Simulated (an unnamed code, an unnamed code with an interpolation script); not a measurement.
**From a coarse GW mesh to bands everywhere: ZnCl2 (I-42d)**

G0W0 gives levels on a mesh alone; what do the bands of ZnCl2 (I-42d) look like between the points?

Calculated with the unnamed code; LDA, Wannier functions and G0W0, plane waves, PAW.

The database entry behind the starting cell has ideal inner coordinates that were not refined, so it need not match the best structure at ambient conditions.

## 1. The structure

The structure is tetragonal, space group I-42d (No. 122). Conventional cell: a = 5.398 Å, b = 5.398 Å, c = 10.330 Å, α = 90.00°, β = 90.00°, γ = 90.00°. Nearest to Zn lie 4 Cl at 2.30 Å. Nearest to Cl lie 2 Zn at 2.30 Å. Farther neighbours and most contacts between anions are not listed.

The cell and positions come from the Crystallography Open Database and are kept as given unless a step says otherwise.

## 2. LDA bands

Levels along a band path, at the cheap level, show where the edges lie and whether the meshes to come will hold them.

This step: DFT, LDA, plane waves, PAW; PAW set soft_1.

File input.yaml:

```yaml
crystal:
  lattice:
    - [-2.699, 2.699, 5.165]
    - [2.699, -2.699, 5.165]
    - [2.699, 2.699, -5.165]
  atoms:
    - { symbol: Zn, position: [0.0, 0.0, 0.0] }
    - { symbol: Zn, position: [0.75, 0.25, 0.5] }
    - { symbol: Cl, position: [0.375, 0.375, 0.5] }
    - { symbol: Cl, position: [0.625, 0.125, 0.0] }
    - { symbol: Cl, position: [0.875, 0.875, 0.5] }
    - { symbol: Cl, position: [0.125, 0.625, 0.0] }
kpoints:
  mp_grid: { grid: [4, 4, 4] }
  band_path:
    path:
      - [[0.0, 0.0, 0.0], [0.0, 0.0, 0.5], [0.25, 0.25, 0.25], [0.0, 0.5, 0.0], [0.0, 0.0, 0.0], [0.5, 0.5, -0.5], [0.31826611, 0.68173389, -0.31826611]]
      - [[-0.31826611, 0.31826611, 0.31826611], [0.0, 0.0, 0.0]]
      - [[0.0, 0.0, 0.5], [-0.13653221, 0.13653221, 0.5]]
      - [[0.5, 0.5, -0.13653221], [0.5, 0.5, -0.5]]
    npoints: 10
hamiltonian:
  xc: lda
  pseudopotentials: { kind: paw, paw: { folder: soft_1 }, xc_functional: pbe }
scf:
  occupations: { method: fermi_dirac, width: 0.02 }
  n_extra_bands: 80
output:
  eigenvalues: true
  forces: true
  stress: true
  fatbands: true
  write_density: true
  write_potential: true
  elf: true
  volumetric_format: npy
```

Launch:

```console
dft run input.yaml --threads 2 --pin off --max-ram 92160MiB --backend cuda --events-out ev --progress --plain --runs-dir out --devices 1 --max-vram 13GiB
```

Numbers of over 12 decimals in the logs are rounded to 6 here.

The log of the run:

```text
scf.n_extra_bands = 80 over 26 filled bands (N_el = 52.0): the run solves 106 bands
GPUs: using 1 of 1 available (devices: 1).
Engine: dft, x86_64-unknown-linux-gnu
Pseudopotentials: kind: paw
Pseudopotential: Zn, paw, valence charge 12, recommended cutoff 420 eV (normal), soft_1/Zn.paw
Pseudopotential: Cl, paw, valence charge 7, recommended cutoff 420 eV (normal), soft_1/Cl.paw
Functional definition: SPW92
  exchange = slater_x
  correlation = pw_c
device memory: the entry about to start is reckoned to put 4.2 GiB on a device that reports 63.8 GiB free (of which the cap on the GPU budget leaves the run 13.0 GiB)
GPU FFT provider: cuFFT
GPU libraries: cuBLAS 13.8.2, cuFFT 12.4.0, cuSOLVER 12.3.4
Crystal: 6 atoms, lattice volume = 150.500 Å³
Basis set: ecut = 420 eV, 2945 PW (Γ)
Bands: 106, of which v1, the nominal top of the filled ones, is band 26 counted from 1 (25 counted from 0)
Symmetry: 8 space group operations
Space group: I-42d (ITA 122), of the structure as read, at distance tolerance 5.3e-5 Å
k-points: 13 of 64 (time reversal used)
Non-local potential: Zn, projectors of the file, l = 0: 2, l = 1: 2, l = 2: 3, l = 3: 1
Non-local potential: Cl, projectors of the file, l = 0: 2, l = 1: 2, l = 2: 1
PAW form: soft (Blöchl's): semilocal exchange-correlation on the pseudo side does not see the compensation charge
PAW frozen core: Zn, regenerated for the run's functional, and the local potential with it (the file was generated under x = pbe(κ = 0.804, μ = 0.219515), c = pbe(β = 0.066725))
PAW frozen core: Cl, regenerated for the run's functional, and the local potential with it (the file was generated under x = pbe(κ = 0.804, μ = 0.219515), c = pbe(β = 0.066725))
PAW one-centre angular grid: Zn, 590 points (default); XC on 64 Gauss nodes
PAW one-centre angular grid: Cl, 110 points (default); XC on 64 Gauss nodes
Initial density: superposition of atomic densities (chi_scale 0.1, normalization cell, long waves kept (reshape's long-wave potential 0.07 eV rms))
Initial wavefunctions: pseudopotential atomic-orbital guess
GPU buffer pool allocated for 91125 grid points (all kernels)
GPU transforms: local potential and band sums: pruned to the plane-wave sphere, on 45×45×45
Functional: x = slater, c = lda
SCF iter   1: F=—  HF=-10677.870901 eV  |F-HF|=—  |Δ(HF+E_count)|=         —  Δρ=8.00e-2  dr2=7.72e0  ethr=3.10e-3  ⟨swp⟩=6.1  Hψ=7432  notcnv=0  defer=335
preconditioner: auto → Resta (q_TF=auto, 2.285 Å⁻¹)  ε∞=1.6  [insulator: Δε(μ)=3.211 eV  Ē_g=28.001 eV  σ=0.020 eV  W_gap=1.00  n_scr=30 (ndim 8)  ℏωp=21.8 eV  f_vac=0.046  D(μ)=0.00/eV (n_scr^D=0)  ε∞_Penn≈1.6]
SCF iter   2: F=—  HF=-10675.523063 eV  |F-HF|=—  |Δ(HF+E_count)|=    2.35e0  Δρ=2.10e-2  dr2=3.04e-1  ethr=3.10e-3  ⟨swp⟩=3.0  Hψ=1966  notcnv=0  defer=971
SCF iter   3: F=—  HF=-10675.213419 eV  |F-HF|=—  |Δ(HF+E_count)|=   3.10e-1  Δρ=9.38e-3  dr2=8.77e-2  ethr=5.84e-4  ⟨swp⟩=2.0  Hψ=1671  notcnv=0  defer=971
SCF iter   4: F=—  HF=-10675.202980 eV  |F-HF|=—  |Δ(HF+E_count)|=   1.04e-2  Δρ=3.77e-3  dr2=7.00e-3  ethr=1.69e-4  ⟨swp⟩=2.0  Hψ=1941  notcnv=0  defer=971
SCF iter   5: F=—  HF=-10675.211888 eV  |F-HF|=—  |Δ(HF+E_count)|=   8.91e-3  Δρ=1.84e-3  dr2=2.57e-3  ethr=1.35e-5  ⟨swp⟩=2.0  Hψ=762  notcnv=0  defer=971
SCF iter   6: F=—  HF=-10675.213855 eV  |F-HF|=—  |Δ(HF+E_count)|=   1.97e-3  Δρ=3.06e-4  dr2=9.87e-5  ethr=4.95e-6  ⟨swp⟩=2.0  Hψ=762  notcnv=0  defer=971
SCF iter   7: F=—  HF=-10675.213891 eV  |F-HF|=—  |Δ(HF+E_count)|=   3.57e-5  Δρ=1.46e-4  dr2=1.71e-5  ethr=1.90e-7  ⟨swp⟩=2.9  Hψ=685  notcnv=0  defer=971
SCF iter   8: F=—  HF=-10675.213886 eV  |F-HF|=—  |Δ(HF+E_count)|=   4.47e-6  Δρ=1.67e-5  dr2=2.67e-7  ethr=3.30e-8  ⟨swp⟩=2.7  Hψ=646  notcnv=0  defer=971
SCF iter   9: F=-10675.213886 eV  HF=-10675.213886 eV  |F-HF|=7.74e-9  |Δ(HF+E_count)|=   2.52e-8  Δρ=3.29e-6  dr2=1.00e-8  ethr=1.92e-10  ⟨swp⟩=18.9  Hψ=12544  notcnv=0
SCF 1 converged in 9 iterations: F = -10675.213886 eV  dr2 = 1.00e-8
[...]
device memory: the entry about to start is reckoned to put 3.4 GiB on a device that reports 61.3 GiB free (of which the cap on the GPU budget leaves the run 13.0 GiB)
NSCF: frozen V_eff on 94 k-points
SCF converged after 9 iterations
Free energy (F): -10675.213886 eV
Harris-Foulkes:  -10675.213886 eV  (|F-HF|=7.74e-9)
Internal energy: -10675.213886 eV  (E = F + TS)
E sigma→0 (E₀):  -10675.213886 eV
Fermi energy:    3.034065 eV
--- Per-component energies (eV) ---
  E_band       = -181.767585
  E_kinetic    = 899.930248
  E_local      = -5981.987744  (includes V_loc(G=0)·N_el)
  E_nonlocal   = 1781.538593
  E_hartree    = 2273.090934
  E_xc         = -576.327773
  E_vxc        = -561.999220  (∫ρ·V_xc dr)
  E_paw        = -6153.563261  (= ΣΔE_a)
  E_vpaw       = -865.437580  (= ΣTr[D̂ρ^β])
  E_aug_tail   = -0.000083  (compensation charges beyond the density's cutoff)
  E_ewald      = -2921.771055
  E_core_change = 3.876255  (= ΣΔE_core)
  E_smearing   = -0.000000  (= −TS)
  E_closure    = 0.000000  (closes the sum)
  Σ components = -10675.213886   (vs F -10675.213886, Δ=0.00e0)
--- Forces (eV/Å), atoms counted from 1 ---
  atom   1  Zn     0.00000000    -0.00000000     0.00000000
  atom   2  Zn    -0.00000000    -0.00000000    -0.00000000
  atom   3  Cl    -0.55401010    -0.00000000     0.00000000
  atom   4  Cl    -0.00000000     0.55401010     0.00000000
  atom   5  Cl     0.55401010    -0.00000000    -0.00000000
  atom   6  Cl     0.00000000    -0.55401010    -0.00000000
  max |Σ_I F_I| component: 6.94e-18 eV/Å
--- Stress (GPa, compression-positive) ---
       -3.997468      -0.000000       0.000000
       -0.000000      -3.997468       0.000000
        0.000000       0.000000      -3.791090
  P = ⅓ Tr σ = -3.9287 GPa (-39.287 kbar)
--- Band table (eV; the first three rows and the last of 13) ---
  k-point 0: bands = [... 22 lower, 0.1782, 1.1841, 1.1841, 1.2451, 4.8208, 7.1710, 7.2334, 8.7886, ... 76 higher]
  k-point 1: bands = [... 22 lower, 0.4753, 0.6539, 0.8799, 1.0940, 5.7984, 7.0910, 8.1524, 8.6961, ... 76 higher]
  k-point 2: bands = [... 22 lower, 0.8018, 0.8018, 0.9457, 0.9457, 6.2772, 6.2772, 9.0860, 9.0860, ... 76 higher]
  k-point 12: bands = [... 22 lower, 0.3615, 0.3615, 0.7655, 0.7655, 6.4655, 6.4655, 7.1382, 7.1382, ... 76 higher]
```

It took 20 s on 1 × NVIDIA H100 80GB HBM3 (shared by 6 runs) with 2 threads of AMD EPYC 7R13 (Zen 3), shared host; peak memory 1 GiB.

The column dr2 measures how far the density is from self-consistency, as an energy; F and HF (Harris–Foulkes) agree once it is small.

This step gave:

| Item | Value |
| --- | --- |
| pressure | -3.929 GPa |
| filled bands | 26 |
| gap | 3.576 eV |
| valence top at | Γ |
| conduction bottom at | Γ |
| least direct gap | 3.576 eV |

The gap is direct, at Γ.

ELF in the ac plane of the conventional cell at fractional y = 0.250, with atoms of Cl within 0.2 Å of it. It is the smooth field of the valence electrons, not physical close to the nuclei.

Ten even steps from '0' (0.01) to '9' (0.88), each cell a mean:
```
111221014899852
200000038998986
400000148973798
400000037975898
200000015899997
013543111468862
158987421123310
599989841000001
899548862000002
799768852000002
489999731001000
037876311235520
001222113689984
300000026898998
400000148963798
300000048985797
100000027999984
113453102688641
257898510133211
489899951000001
688459972000002
588669972000002
379999840001001
136786300355311
```
Columns run along a (5.4 Å), rows up along c (10.3 Å), edges of the conventional cell, whose origin can differ from the input's. Atoms in or near the plane, at fractional coordinates: Cl at (0.25, 0.12), Cl at (0.75, 0.38), Cl at (0.25, 0.62), Cl at (0.75, 0.88).

Valence density in the ac plane of the conventional cell at fractional y = 0.250, with atoms of Cl within 0.2 Å of it. It is the smooth field of the valence electrons, not physical close to the nuclei.

Ten even steps from '0' (0.0 e/Å³) to '9' (1.6 e/Å³), each cell a mean:
```
000000000123210
000000001489841
000000002795972
000000002698962
000000001367631
000000000111100
002332100000000
026996310000000
149669410000000
149888410000000
014774200000000
001111000000000
000000000133210
000000001489841
000000002785972
000000002697962
000000001367631
000000000011110
012331000000000
136996200000000
149679410000000
149889300000000
024774100000000
001111000000000
```
Columns run along a (5.4 Å), rows up along c (10.3 Å), edges of the conventional cell, whose origin can differ from the input's. Atoms in or near the plane, at fractional coordinates: Cl at (0.25, 0.12), Cl at (0.75, 0.38), Cl at (0.25, 0.62), Cl at (0.75, 0.88).

## 3. Wannier functions (Cl:3p Zn:4s) on 8×8×8

Localised functions give a small Hamiltonian that interpolates between mesh points at no cost.

This step: maximally localised Wannier functions, LDA, plane waves, PAW; PAW set soft_1.

input.yaml, the sections that differ from step 2:

```yaml
kpoints:
  mp_grid: { grid: [4, 4, 4] }
scf:
  occupations: { method: fixed }
  n_extra_bands: 80
output:
  wannier:
    kmesh: [8, 8, 8]
    projections: [{ species: Cl, l: p, shell: 3 }, { species: Zn, l: s, shell: 4 }]
    minimise: true
    write_hr: true
    seedname: w
    conv_tol: 1.0e-06
    max_iter: 20000
    stability_check: false
    disentanglement:
      window: [-3.17, 9.22]
      frozen_window: [-3.17, 6.22]
      conv_tol: 1.0e-08
# crystal, hamiltonian: as in step 2
```

The log of the run:

```text
[...]
GPUs: using 1 of 1 available (devices: 1).
[...]
GPU FFT provider: cuFFT
GPU libraries: cuBLAS 13.8.2, cuFFT 12.4.0, cuSOLVER 12.3.4
Crystal: 6 atoms, lattice volume = 150.500 Å³
Basis set: ecut = 420 eV, 2945 PW (Γ)
Bands: 106, of which v1, the nominal top of the filled ones, is band 26 counted from 1 (25 counted from 0)
Symmetry: 8 space group operations
[...]
k-points: 13 of 64 (time reversal used)
[...]
GPU buffer pool allocated for 91125 grid points (all kernels)
[...]
SCF iter   1: F=—  HF=-10677.871509 eV  |F-HF|=—  |Δ(HF+E_count)|=         —  Δρ=8.00e-2  dr2=7.73e0  ethr=3.10e-3  ⟨swp⟩=4.1  Hψ=5204  notcnv=0  defer=1008
[...]
SCF iter   9: F=-10675.213886 eV  HF=-10675.213886 eV  |F-HF|=7.45e-9  |Δ(HF+E_count)|=   2.31e-8  Δρ=3.30e-6  dr2=9.89e-9  ethr=1.92e-10  ⟨swp⟩=13.8  Hψ=11703  notcnv=0
SCF 1 converged in 9 iterations: F = -10675.213886 eV  dr2 = 9.89e-9
[...]
NSCF: frozen V_eff on 13 k-points
the band table was solved once the SCF had ended and its energy, with any forces and stress, was formed, with the checks that follow a solve (5341 applications of the Hamiltonian). They found nothing against the state; the energy, forces and stress were not computed again (output.eigenvalues in the input reference)
[...]
the Wannier pass solved 62 of the 512 points of its mesh, and has the states at the others by symmetry: states obtained by the crystal's operations at points that were solved too leave a residual of 3.39e-13 eV (read by the count's bands and the next), within 8.33e-6 eV
SCF converged after 9 iterations
Free energy (F): -10675.213886 eV
[...]
Internal energy: -10675.213886 eV  (E = F + TS)
E sigma→0 (E₀):  -10675.213886 eV
Fermi energy:    1.245071 eV
[...]
--- Band table (eV; the first three rows and the last of 13) ---
  k-point 0: bands = [... 22 lower, 0.1782, 1.1841, 1.1841, 1.2451, 4.8208, 7.1710, 7.2334, 8.7886, ... 76 higher]
  k-point 1: bands = [... 22 lower, 0.4753, 0.6539, 0.8799, 1.0940, 5.7984, 7.0910, 8.1524, 8.6961, ... 76 higher]
  k-point 2: bands = [... 22 lower, 0.8018, 0.8018, 0.9457, 0.9457, 6.2772, 6.2772, 9.0860, 9.0860, ... 76 higher]
  k-point 12: bands = [... 22 lower, 0.3614, 0.3614, 0.7655, 0.7655, 6.4655, 6.4655, 7.1382, 7.1382, ... 76 higher]
Wannier search: line search 1 of at most 20000: gauge-dependent spread (as the search counts it) 0.9980240 Å², largest recent change 9.6e-2 Å² against conv_tol 1.0e-6 Å², 0 stops escaped
```

It took 16 s on 1 × NVIDIA H100 80GB HBM3 (shared by 6 runs) with 2 threads; peak memory 1.9 GiB; 17 s of CPU time.

w.win, one line in 2:

```text
! dft wannier90 interface
! states of the run's bands (counted from 1): 1-32
num_wann  = 14
conv_tol = 1e-6
dis_win_min = -3.17
dis_froz_min = -3.17
dis_num_iter = 10000
guiding_centres = true
write_hr = true
begin unit_cell_cart
                   -2.699                    2.699                    5.165
                    2.699                    2.699                   -5.165

Zn                       0.0                      0.0                      0.0
Cl                     0.375                    0.375                      0.5
Cl                     0.875                    0.875                      0.5
end atoms_frac
mp_grid = 8 8 8
```

Numbers from this step:

- gauge-invariant spread: 30.12 Å²
- diagonal spread: 0.02071 Å²
- off-diagonal spread: 0.8811 Å²
- total spread: 31.02 Å²
- least projectability: 0.5454
- localisation steps: 40
- disentanglement steps: 85
- r.m.s. interpolation error: 1.03e-4 eV
- r.m.s. error near the gap: 1.14e-4 eV

Near the gap the model misses directly solved bands by 0.1 meV r.m.s. and by 2 meV at most in the window tested. This tests the starting bands, not the corrections carried with them.

Wannier functions, by row:

```tsv
function	x (Å)	y (Å)	z (Å)	spread (Å²)	nearest atom	distance (Å)
1	1.18	1.349	1.291	2.016	Cl3	0.169
2	1.283	1.35	1.291	1.839	Cl3	0.067
3	1.177	1.35	1.291	2.039	Cl3	0.172
4	-1.35	1.519	3.874	2.016	Cl4	0.169
5	-1.35	1.522	3.874	2.039	Cl4	0.172
6	-1.349	1.416	3.874	1.839	Cl4	0.067
7	1.519	1.35	6.456	2.016	Cl5	0.169
8	1.416	1.35	6.456	1.839	Cl5	0.067
9	1.522	1.349	6.456	2.039	Cl5	0.172
10	1.349	-1.519	3.874	2.016	Cl6	0.169
11	1.349	-1.522	3.874	2.039	Cl6	0.172
12	1.349	-1.416	3.874	1.839	Cl6	0.067
13	0	0	0	3.724	Zn1	0
14	0	2.699	2.583	3.724	Zn2	0
```

Frozen up to 4.98 eV; above it the model need not follow the bands. Electronic bands along the path, in eV, zero at the valence-band top:

```tsv
point	band 23	band 24	band 25	band 26	band 27	band 28
Γ	-1.07	-0.06	-0.06	0.00	3.58	5.93
halfway	-0.77	-0.59	-0.37	-0.15	4.55	5.87
X	-0.44	-0.44	-0.30	-0.30	5.04	5.04
halfway	-0.44	-0.44	-0.35	-0.35	5.06	5.06
P	-0.41	-0.41	-0.41	-0.41	5.08	5.08
halfway	-0.61	-0.54	-0.43	-0.34	5.00	5.59
N	-0.72	-0.62	-0.46	-0.32	5.14	5.98
halfway	-0.88	-0.63	-0.24	-0.12	4.32	6.02
Γ	-1.07	-0.06	-0.06	0.00	3.58	5.93
halfway	-0.99	-0.49	-0.24	-0.24	4.25	5.75
M	-0.88	-0.88	-0.48	-0.48	5.22	5.22
halfway	-0.96	-0.63	-0.55	-0.39	5.26	5.39
S	-0.90	-0.66	-0.44	-0.28	5.28	5.75
jump to S0	-0.90	-0.66	-0.44	-0.28	5.28	5.75
halfway	-0.83	-0.62	-0.31	-0.22	4.48	6.08
Γ	-1.07	-0.06	-0.06	0.00	3.58	5.93
jump to X	-0.44	-0.44	-0.30	-0.30	5.04	5.04
halfway	-0.46	-0.46	-0.32	-0.32	5.08	5.08
R	-0.49	-0.49	-0.36	-0.36	5.17	5.17
jump to G	-0.49	-0.49	-0.36	-0.36	5.17	5.17
halfway	-0.68	-0.68	-0.45	-0.45	5.34	5.34
M	-0.88	-0.88	-0.48	-0.48	5.22	5.22
```

The same for Kohn-Sham, solved directly:

```tsv
point	band 23	band 24	band 25	band 26	band 27	band 28
Γ	-1.07	-0.06	-0.06	0.00	3.58	5.93
X	-0.44	-0.44	-0.30	-0.30	5.03	5.03
P	-0.41	-0.41	-0.41	-0.41	5.08	5.08
N	-0.72	-0.62	-0.46	-0.32	5.14	5.92
Γ	-1.07	-0.06	-0.06	0.00	3.58	5.93
M	-0.88	-0.88	-0.48	-0.48	5.22	5.22
S	-0.90	-0.66	-0.44	-0.28	5.25	5.75
S0	-0.90	-0.66	-0.44	-0.28	5.25	5.75
Γ	-1.07	-0.06	-0.06	0.00	3.58	5.93
X	-0.44	-0.44	-0.30	-0.30	5.03	5.03
R	-0.49	-0.49	-0.36	-0.36	5.16	5.16
G	-0.49	-0.49	-0.36	-0.36	5.16	5.16
M	-0.88	-0.88	-0.48	-0.48	5.22	5.22
```

[end of part 1 of 2]

[Paths, hosts, dates, memory and timing lines, banners, echoed tables and standing remarks are left out of the program output.]

[Logs are printed without paths, hosts, clocks, repeated set-up lines and the standing remarks that a program may print on its own settings, such as how far it seeks lower states.]

[Runs of the session that timed out or met a known fault of the program may be left out.]

[Hosts, paths, dates, database ids (printed as entryN), source tags and the programs' standing remarks are cut or masked in the printed files.]
